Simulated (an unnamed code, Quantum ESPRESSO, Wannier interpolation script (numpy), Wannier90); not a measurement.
# Spin Hall response of Ti2Ag, part 2 of 2

Aim: the intrinsic spin Hall conductivity of Ti2Ag and its change with filling.

unnamed code; PBE, plane waves, spinors with spin–orbit coupling; Wannier interpolation.

So far. Step 2 (The state with spin–orbit coupling): The run, held to time reversal, converged; its Fermi energy lies at 15.09 eV on this program's zero. Step 3 (Wannier functions): The step ended without the program's own results. The step is repeated with the windows moved.

## 4. The Wannier set

Level of this step: PBE plane-wave DFT on spinors with spin-orbit coupling, norm-conserving fully relativistic potentials; Wannier functions (unnamed code).

The Wannier step is made anew for this run.

Trial orbitals: Ti 4s, Ti 4p, Ti 3d, Ag 5s, Ag 5p and Ag 4d (54 spinor functions). The windows are counted from the Fermi energy of the run before: outer to 40.6 eV above it, frozen to 2.6 eV.

input.yaml reads:

```yaml
crystal:
  lattice:
    - [-1.47266412, 1.47266412, 5.91195787]
    - [1.47266412, -1.47266412, 5.91195787]
    - [1.47266412, 1.47266412, -5.91195787]
  atoms:
    - { symbol: Ti, position: [0.32848938, 0.32848938, 0.0] }
    - { symbol: Ti, position: [0.67151062, 0.67151062, 0.0] }
    - { symbol: Ag, position: [0.0, 0.0, 0.0] }
kpoints:
  mp_grid: { grid: [10, 10, 10] }
scf:
  occupations: { method: fermi_dirac, width: 0.05 }
  n_extra_bands: 37
  max_iter: 120
hamiltonian:
  xc: pbe
  pseudopotentials: { kind: nc_fr }
magnetization:
  noncollinear: true
  spin_orbit: true
basis:
  ecutwfc: 910.0
checkpoint:
  read: ck
  post_process_only: true
output:
  wannier:
    kmesh: [7, 7, 7]
    projections:
      - { species: Ti, l: s, shell: 4 }
      - { species: Ti, l: p, shell: 4 }
      - { species: Ti, l: d, shell: 3 }
      - { species: Ag, l: s, shell: 5 }
      - { species: Ag, l: p, shell: 5 }
      - { species: Ag, l: d, shell: 4 }
    seedname: w
    disentanglement: { window: [7.81, 55.68], frozen_window: [7.81, 17.69] }
```

On the command line:

```console
$ dft run input.yaml --threads 4 --pin off --max-ram 9216MiB --backend cpu --events-out ev --progress --plain --runs-dir out
```

Numbers of over 12 decimals in the logs are rounded to 6 here.

Log:

```text
Warning: basis.ecutwfc = 910 eV is below the records' recommended 1142.878222 eV, and the density's cutoff is lower with it unless basis.ecutrho_ratio is high enough to keep the records' density cutoff: compare with a run at a higher cutoff
basis.fft_grid_basis auto: the FFT boxes are laid along the combinations [[1, 0, 1], [0, 1, 1], [0, 0, 1]] of the cell's own vectors, 2.945, 2.945 and 6.268 Å long. The dense box has 30×30×64 points. Along the cell's own vectors, as sized, it would have 64×64×64, 4.55 times as many. Of the 16 symmetry operations that the crystal satisfies within crystal.symmetry.tolerance (time reversal apart; of a slab, those that k [...]
Ti: the file doesn't list 4p, so it is added from the neutral free atom
Ag: the file doesn't list 5p, so it is added from the neutral free atom
scf.n_extra_bands = 37 over 43 filled bands (N_el = 43.0): the run solves 80 bands
Engine: dft, aarch64-unknown-linux-gnu
Pseudopotentials: kind: nc_fr
Pseudopotential: Ti, nc_fr, valence charge 12, recommended cutoff 1142.878222 eV (normal), Ti.nc_fr.paw (PseudoDojo's, or run here from an input of PseudoDojo's: the run reads no file of this project's for it)
Pseudopotential: Ag, nc_fr, valence charge 19, recommended cutoff 1115.666836 eV (normal), Ag.nc_fr.paw (PseudoDojo's, or run here from an input of PseudoDojo's: the run reads no file of this project's for it)
Functional definition: PBE
  parameter kappa = 0.804
  parameter beta = 0.066725
  exchange = pbe_x(kappa = kappa, mu = beta*pi^2/3)
  correlation = pbe_c(beta = beta)
non-collinear run that drives no moment, with spin-orbit: no starting moment large enough to seed its density (crystal.atoms[].spin), no starting occupations that ask for one, no magnetisation constraint and no magnetic field, so the semilocal B_xc is pinned to zero
Crystal: 3 atoms, lattice volume = 51.286 Å³
Basis set: ecut = 910 eV, 3245 PW (Γ), FFT grids on a1+a3, a2+a3, a3
Bands: 80, of which v1, the nominal top of the filled ones, is band 43 counted from 1 (42 counted from 0)
Symmetry: 16 space group operations + 16 with time reversal
Magnetic group: BNS 139.532 (UNI 1192), of the structure as read, at distance tolerance 3.7e-5 Å
k-points: 102 of 1000
Projection manifold: j_resolved (fully-relativistic pseudo-atomic orbitals)
Non-local potential: Ti, projectors of the file, l = 0: 2, l = 1: 4, l = 2: 4
Non-local potential: Ag, projectors of the file, l = 0: 2, l = 1: 4, l = 2: 4
Initial density: read from a saved state, or passed on in memory by an earlier SCF of this step, an earlier step, the calling program or the single point that the run made first
[...]
NSCF: frozen V_eff on 43 k-points
the Wannier pass solved 43 of the 343 points of its mesh, and has the states at the others by symmetry: states obtained by the crystal's operations at points that were solved too leave a residual of 1.39e-12 eV (read by the count's bands and the next), within 8.33e-6 eV
WARN: output.wannier: not made: memory limit exceeded: the `pass consumer` phase needs 9.75 GiB against the run's memory maximum of 9.00 GiB. The run goes on to what it still can, and will not end as completed
post-processed at a frozen density (a non-self-consistent diagonalisation pass)
Frozen density: held to its close (this run's Kohn–Sham map moves it by 0.995 times the closing residual that it is held to, a close tighter than 2.5e-8 e/Å³ being held as that figure; up to 4 times is held)
Magnetization: |M| = 0.0000 μB,  M = (+0.0000, +0.0000, +0.0000) μB
Absolute magnetization: 0.0000 μB (∫|m|)
  site 0: m = (+0.0000, +0.0000, +0.0000) μB, |m| = 0.0000 μB  (R = 1.15 Å)
  site 1: m = (+0.0000, +0.0000, +0.0000) μB, |m| = 0.0000 μB  (R = 1.15 Å)
  site 2: m = (+0.0000, +0.0000, +0.0000) μB, |m| = 0.0000 μB  (R = 1.20 Å)
Free energy (F): -7447.926945 eV
Harris-Foulkes:  -7447.926945 eV  (|F-HF|=1.61e-8)
Internal energy: -7447.912869 eV  (E = F + TS)
E sigma→0 (E₀):  -7447.919907 eV
Entropy (-TS):   -0.014076 eV (-4.692 meV/atom)
Fermi energy:    15.092743 eV
--- Per-component energies (eV) ---
  E_band       = -567.764290
  E_kinetic    = 2712.036259
  E_local      = -5705.504324  (includes V_loc(G=0)·N_el)
  E_nonlocal   = -16.412200
  E_hartree    = 1749.505291
  E_xc         = -1104.701698
  E_vxc        = -1056.887011  (∫ρ·V_xc dr)
  E_ewald      = -5082.836196
  E_smearing   = -0.014076  (= −TS)
  E_closure    = -0.000000  (closes the sum)
  Σ components = -7447.926945   (vs F -7447.926945, Δ=0.00e0)
--- Band table (eV; the first three rows and the last of 102) ---
  k-point 0: bands = [... 39 lower, 13.4884, 13.5713, 13.5713, 15.4065, 15.4065, 15.8519, 15.8519, 16.2499, ... 33 higher]
  k-point 1: bands = [... 39 lower, 13.5627, 13.6810, 13.6810, 15.4825, 15.4825, 15.4953, 15.4953, 16.1565, ... 33 higher]
  k-point 2: bands = [... 39 lower, 13.5974, 14.0954, 14.0954, 15.4312, 15.4312, 15.6856, 15.6856, 16.0506, ... 33 higher]
  k-point 101: bands = [... 39 lower, 13.6313, 13.9047, 13.9047, 15.2495, 15.2495, 16.0074, 16.0074, 16.0355, ... 33 higher]
Error: memory limit exceeded: the `pass consumer` phase needs 9.75 GiB against the run's memory maximum of 9.00 GiB; largest carriers: wannier assembly 8.35 GiB, wavefunctions 0.94 GiB, unmodelled-tail allowance 0.36 GiB, source scf tables 0.02 GiB, gemm partial-sum arenas 0.02 GiB; wavefunction blocks cannot be spilled: a non-self-consistent pass keeps every wavefunction block in memory
with nothing else changed it takes a maximum of at least 9.75 GiB, with nothing to spare, and 10.73 GiB leaves up to a tenth: --max-ram 10.73GiB where that set the maximum, else more of the term that did, and with no share typed, where 10.73 GiB is over 0.88 of the host's memory or its container's limit, a share of 0.88 or more that holds the maximum too (--max-ram-frac F), where one does; The budget is ten elevenths [...]
```

Run time: 3.6 min. Hardware: 4 threads of Arm Neoverse V1, shared host; peak memory 5.4 GiB.

The run ended with an error.

The program's message: “Error: memory limit exceeded: the `pass consumer` phase needs 9.75 GiB against the run's memory maximum of 9.00 GiB; largest carriers: wannier assembly 8.35 GiB, wavefunctions 0.94 GiB, unmodelled-tai …”

The step ended without the program's own results.

## 5. What came out

* Hall conductivities: none obtained

What this shows: No Hall value is taken from this chain: it ended before the sums over the zone.

[Logs and program files are shortened in this print: banners, set-up blocks, solver, clock and traceback lines can be left out without a mark of their own.]

[Logs are printed without paths, hosts, clocks, repeated set-up lines and the standing remarks that a program may print on its own settings, such as how far it seeks lower states.]

[Hosts, paths, dates, database ids (printed as entryN), source tags and the programs' standing remarks are cut or masked in the printed files.]

[Where a cell is said to come from a database of computed structures, the database is the Materials Project.]

[Lattice constants of own cells that a recipe calls measured were typed without a cited source.]

[This study's Quantum ESPRESSO runs used version 7.5.]
